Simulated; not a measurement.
# Lu_Si (+1) in a 126-atom cell of Si3N4 (P6_3/m), part 2 of 2

Wanted: the geometry of Lu_Si at charge +1 in Si3N4 (P6_3/m), and the states that it brings. We take a cell of 126 host atoms with 1 Si taken out and 1 Lu put in.

Plane-wave PAW DFT, PBEsol; relaxation and single points of a defect supercell at fixed charge in a uniform background.

So far: The structure; Relaxing the atoms, PBEsol.

### 3. Levels and charges at this geometry

Level of this step: plane-wave PAW DFT, PBEsol; single point of a charged defect supercell on the structure relaxed with PBEsol; PAW set soft_1.

The relaxed structure is kept and the sampling changed to a 2×2×2 shifted mesh. This run also reports how far each state near the gap is spread.

The sampling is now a 2×2×2 shifted mesh.

qp1.point/input.yaml

```yaml
crystal:
  checkpoint: "../qp1.relax.run"
  host: checkpoint
total_charge: 1
basis:
  ecutwfc: 420
  xc_grid: 2
hamiltonian:
  xc: pbesol
  pseudopotentials: { kind: paw, paw: { folder: soft_1 }, xc_functional: pbe }
kpoints:
  mp_grid: { grid: [2, 2, 2], shift: [0.5, 0.5, 0.5] }
scf:
  occupations: { method: fermi_dirac, width: 0.01 }
  max_iter: 60
output:
  forces: true
  eigenvalues: true
  charged_corrections:
    epsilon: [4.29, 4.29, 4.37]
    static_epsilon: [8.29, 8.29, 8.25]
    defect_position: [0.352834, 0.473222, 0.583333]
  eigenstates: { localisation: true }
  populations: true
  band_densities: [{ bands: [v1, v1] }, { bands: [c1, c1] }]
  write_density: true
  write_potential: true
  volumetric_format: npy
checkpoint:
  read: "../qp1.relax.run"
  write: "../qp1.point.run"
  compress: false
  write_wavefunctions: false
  write_every: 100000
```

Launch:

```
dft run input.yaml --threads 4 --pin off --max-ram 15073MiB --backend cpu --events-out ev --progress --plain --runs-dir out
```

Numbers of over 12 decimals in the logs are rounded to 6 here.

What it wrote:

```text
[...]
crystal.checkpoint: the structure is that of <dir>, a `relax` run, at its step 7: its result, under pbesol at a charge of 1 e; 126 atoms read, 0 with a starting moment; crystal.structure_sha256 for this input is
Lu: projections on atomic orbitals take those of the free atom [Kr 4d10] 4f14 5s2 5p6 5d1 6s2, of charge +0.00 (hamiltonian.pseudopotentials.projection_atoms); the dataset's partial waves leave at most 4.6e-5 of an orbital's norm unspanned inside its sphere
[...]
Crystal: 126 atoms, lattice volume = 1318.628 Å³
Basis set: ecut = 420 eV, 25805 PW (Γ), exchange–correlation on 180×180×120 points (8 copies of the dense FFT grid, shifted against one another)
Bands: 424, of which v1, the nominal top of the filled ones, is band 298 counted from 1 (297 counted from 0)
Symmetry: 1 space group operations
[...]
k-points: 4 of 8 (time reversal used)
[...]
SCF iter  14: F=-74960.021910 eV  HF=-74960.021910 eV  |F-HF|=4.81e-8  |Δ(HF+E_count)|=   1.35e-8  Δρ=1.43e-6  dr2=5.25e-8  ethr=1.68e-11  ⟨swp⟩=14.5  Hψ=11949  notcnv=0
SCF 1 converged in 14 iterations: F = -74960.021910 eV  dr2 = 5.25e-8
[...]
SCF converged after 14 iterations
Free energy (F): -74960.021910 eV
[...]
Internal energy: -74960.008720 eV  (E = F + TS)
E sigma→0 (E₀):  -74960.015315 eV
Entropy (-TS):   -0.013190 eV (-0.105 meV/atom)
Fermi energy:    8.148394 eV
[...]
--- Forces (eV/Å), atoms counted from 1 ---
  atom   1  Si     0.09479693    -0.07397970     0.07602225
  atom   2  Si     0.09810138     0.02545284     0.14169012
  [... 41 atoms left out ...]
  atom  44  Lu    -0.05513930     0.02496238    -0.08316978
  [... 4 atoms left out ...]
  atom  49  Si     0.01311062     0.05070041     0.07670826
  [... 12 atoms left out ...]
  atom  62  N     -0.07526945     0.05347777    -0.00734063
  [... 4 atoms left out ...]
  atom  67  N     -0.00155504    -0.03207570     0.00778027
  [... 3 atoms left out ...]
  atom  71  N      0.00403896     0.02514369    -0.04109190
  [... 11 atoms left out ...]
  atom  83  N      0.01463092     0.00188296     0.00944288
  [... 2 atoms left out ...]
  atom  86  Si     0.10838011     0.02959007    -0.09911749
  [... 4 atoms left out ...]
  atom  91  Si    -0.00348011     0.03993849    -0.09358076
  [... 21 atoms left out ...]
  atom 113  N     -0.04115227     0.01659167     0.11678203
  [... 13 atoms left out ...]
  max |Σ_I F_I| component: 3.35e-4 eV/Å
[...]
F Makov-Payne    = n/a  (the rows are of the electrons' constant alone; dft place-levels tells what screens the charge)
[...]
--- Band table (eV) ---
[...]
[... further k-points left out ...]
--- Löwdin populations: 126 sites ---
  site symbol       q [e]
     0     Si      2.6370
     1     Si      2.6451
  [... 41 atoms left out ...]
    43     Lu     24.2431
  [... 4 atoms left out ...]
    48     Si      2.6385
  [... 12 atoms left out ...]
    61      N      5.8320
  [... 4 atoms left out ...]
    66      N      5.8346
  [... 3 atoms left out ...]
    70      N      5.8277
  [... 11 atoms left out ...]
    82      N      5.8599
  [... 2 atoms left out ...]
    85     Si      2.6452
  [... 4 atoms left out ...]
    90     Si      2.6388
  [... 21 atoms left out ...]
   112      N      5.8271
  [... 13 atoms left out ...]
  spilling = 0.013449 (of n_electrons = 596.000000)
--- Band densities, each state counted as filled ---
  window                                       electrons  max residual (eV)  cut levels
  bands: [v1, v1]                               2.000000             6.8e-9           0
  bands: [c1, c1]                               2.000000             6.8e-7           0
```

Elapsed: 3.4 min, on 4 threads of Intel Xeon Platinum 8259CL at 2.50GHz (Skylake/Cascade Lake), shared host; peak memory 9.2 GiB; 13 min of CPU time.

Under PBEsol at a 2×2×2 shifted mesh the largest force component on this structure is 0.17 eV/Å, so it isn't at rest in these settings.

States next to the filling edge at the first k-point, on the run's own zero (eigenstates.tsv). The participation number counts the atoms that a state is spread over, of 126; bands count from 0.

| spin | band | energy (eV) | occupation | participation | largest share on | share |
| --- | --- | --- | --- | --- | --- | --- |
| both | 293 | 7.802 | 2.00 | 54.2 | N106 | 0.06 |
| both | 294 | 7.911 | 2.00 | 43.0 | N23 | 0.06 |
| both | 295 | 7.935 | 2.00 | 43.4 | N64 | 0.07 |
| both | 296 | 7.988 | 2.00 | 43.2 | N22 | 0.06 |
| both | 297 | 8.083 | 2.00 | 14.5 | N62 | 0.24 |
| both | 298 | 8.143 | 1.27 | 35.6 | N62 | 0.08 |
| both | 299 | 12.805 | 0.00 | 92.0 | Lu44 | 0.03 |
| both | 300 | 12.832 | 0.00 | 75.5 | Lu44 | 0.06 |
| both | 301 | 12.895 | 0.00 | 78.5 | Lu44 | 0.06 |
| both | 302 | 13.002 | 0.00 | 85.6 | Lu44 | 0.05 |
| both | 303 | 13.109 | 0.00 | 90.9 | Si88 | 0.03 |

Löwdin populations of the atoms near the centre, and their excess over far atoms of the same element, which can also hold differences between inequivalent host sites (the log counts sites from 0):

```
atom  distance from the centre (Å)  electrons  excess
Lu44                          0.16     24.243       -
 N67                          1.93      5.835  -0.060
N113                          2.06      5.827  -0.068
 N71                          2.06      5.828  -0.067
 N62                          2.15      5.832  -0.063
Si86                          2.95      2.645   0.009
 Si2                          2.95      2.645   0.009
 N83                          2.99      5.860  -0.035
```

Valence density in the ab plane at fractional z = 0.583, through the centre, with atoms of Si and Lu and N within 0.45 Å of it. It is the smooth field of the valence electrons, not physical close to the nuclei.

Values in e/Å³, 13 rows by 16 columns, each cell a mean:
```
 0  0  0  0  0  0  0  0  0  1  2  1  0  0  0  0
 0  0  0  0  0  0  0  0  0  0  0  0  0  0  1  0
 0  0  0  2  2  0  0  0  2  2  0  0  0  1  3  1
 2  0  1  1  1  0  0  0  2  1  0  0  0  1  1  1
 2  0  0  0  0  0  0  0  0  0  0  0  0  0  0  2
 0  0  0  0  0  0  1  0  0  0  0  0  0  0  0  0
 0  0  1  2  1 12 13  0  1  2  1  0  0  1  1  0
 0  0  1  2  1  7  2  0  2  2  0  0  0  2  2  0
 0  0  0  0  1  2  1  0  0  0  0  0  0  1  0  0
 0  0  0  0  2  2  1  0  0  0  0  0  0  0  0  0
 0  0  0  0  0  0  0  0  1  1  0  0  0  0  1  1
 0  0  1  2  1  0  0  0  3  2  0  0  0  1  3  1
 0  0  1  1  0  0  0  0  0  0  2  2  0  1  0  0
```
Columns run along a (13.2 Å), rows up along b (13.2 Å). Atoms in or near the plane, at fractional coordinates: Si at (0.02, 0.81), Lu at (0.36, 0.47), Si at (0.69, 0.14), Si at (0.19, 0.20), Si at (0.53, 0.88), Si at (0.86, 0.55), Si at (0.12, 0.65), Si at (0.46, 0.31), Si at (0.79, 0.98), N at (0.00, 0.66), N at (0.33, 0.30), N at (0.67, 0.00), N at (0.20, 0.45), N at (0.54, 0.12) and more.

Electrostatic potential energy in the ab plane at fractional z = 0.583, through the centre, with atoms of Si and Lu and N within 0.45 Å of it. With pseudopotentials it is smooth inside the atoms' cores, unlike the true potential.

Values in eV, 13 rows by 16 columns, each cell a mean:
```
 13  12  10  10  13  12  12  10  -3  -7 -16 -11 -18  -7  11  14
 -6  -4  10  12   8   8   9  -8 -16 -10  10   7   6  10   7   9
-16  -7  10 -14 -23  10  10  -1 -18 -11  12  12   9  -8 -31 -15
-16   2  -7  -9   7  13  13   9 -20  -1  13  13  11   4   5  -5
-21 -18 -18   5  13  14  13  11  10  11  13  13  12   9   3 -20
  5  -8   4  12  13   8   0   6  11  12  10  10   6 -14 -20   5
 12  10   4 -18   0 -30 -37   2   3 -20   5  11   0 -17 -11  10
 13  11  -7 -11  -4 -28  -8   7 -12  -9  12  13  11 -17 -24  11
 13  13  13  11   4 -19  -7 -16 -11  11  13  14  12   5   8  13
 11  11   2 -12 -11 -15 -13 -13   5  13  13  10   9  10  12  12
 10   5 -20 -15   7  12   8   9   5   1  -4 -18   0  12   3   0
 12   8  -8 -23   8  13  11   6 -28 -15 -20 -12   7   3 -31  -1
 14  13  -8  -9  11  13  12  11   8   8 -18 -15 -10 -15   6  13
```
Columns run along a (13.2 Å; values clipped at the 3rd and 97th percentile), rows up along b (13.2 Å). Atoms in or near the plane, at fractional coordinates: Si at (0.02, 0.81), Lu at (0.36, 0.47), Si at (0.69, 0.14), Si at (0.19, 0.20), Si at (0.53, 0.88), Si at (0.86, 0.55), Si at (0.12, 0.65), Si at (0.46, 0.31), Si at (0.79, 0.98), N at (0.00, 0.66), N at (0.33, 0.30), N at (0.67, 0.00), N at (0.20, 0.45), N at (0.54, 0.12) and more.

From the caveats of place-levels on the PBEsol run of this state at a 2×2×2 shifted mesh, each cut to its opening words:

- charge +1: it parts from the run at its places by a charge that spreads by about 5.3 Å along one vector (2 Å or more is wide), by its potential at epsilon [4.29, 4.29, [...]
- charge +1: a band-filling correction moves a carrier to the host's band edge, which changes its energy by -0.253 eV
- charge +1: its alignment with the host at atomic sites is doubtful: the mean over the far sites moves by +0.0662 eV from their farther parts to their nearer, more than [...]
- charge +1: the host's ions (past the first shell or, of a walk that freed a part, those that it held) aren't shown at rest: they stand up to 0.225 Å off their sites, 2.64 [...]

### 4. What came out

```json
{
 "charge": "+1",
 "total moment": "none, the run has no spin polarisation",
 "energy gained in the first finished relaxation of this state as set up": "11.10 eV, from the randomly displaced start",
 "largest displacement from the ideal sites": "0.42 Å",
 "neighbours of Lu44": "N 2.04, N 2.04, N 2.06, N 2.08, N 2.83, Si 2.96, Si 2.96, Si 2.99 Å",
 "move of Lu44 off its site": "0.15 Å",
 "states at the filling edge": "filled in part"
}
```

**Reading.** At charge +1 the cell relaxes by 11.10 eV from its start (a figure that depends in part on that start) in its first finished relaxation; after the last one (PBEsol) atoms stand up to 0.42 Å from the ideal sites. place-levels (PBEsol) holds charge +1 at 0 μB (lowest) and 2 μB (0.02 eV over the lowest), and puts (+1/0) at -0.01 eV (with band filling) above the valence top, with a gap of 4.19 eV. The energy fell by 11.096 eV from the randomly displaced start; against the sites as typed, N62 ends farthest off, by 0.42 Å, once the mean shift is taken out. Against a neutral run at the same places, place-levels reads the difference in charge as wide (5.30 Å where it is widest against the cell, wide from 1.98 Å); the carrier so read can be that of either run. Under PBEsol at a 2×2×2 shifted mesh, some levels at the filling edge are filled in part, under a smearing of 0.01 eV. Under PBEsol at a 2×2×2 shifted mesh, the place-levels run that reads this state adds a band-filling term of -0.25 eV, which it does where it finds carriers beyond a band edge of the host. Limits: the images are only 8.7 Å apart; PBEsol makes the gap too small and tends to spread out bound carriers; spin–orbit coupling, which can matter with heavy atoms, is left out; force components of up to 0.17 eV/Å remain in a run at the final settings.

[Logs are printed without paths, hosts, clocks, repeated set-up lines and the standing remarks that a program may print on its own settings, such as how far it seeks lower states.]

[Hosts, paths, dates, database ids (printed as entryN), source tags and the programs' standing remarks are cut or masked in the printed files.]

[A defect's name tells the site on which it was built; relaxed atoms can leave that site.]

[For some hosts the program warned that the k-mesh of the response run may be too coarse for force constants and the static dielectric constant; such warnings are not shown here.]
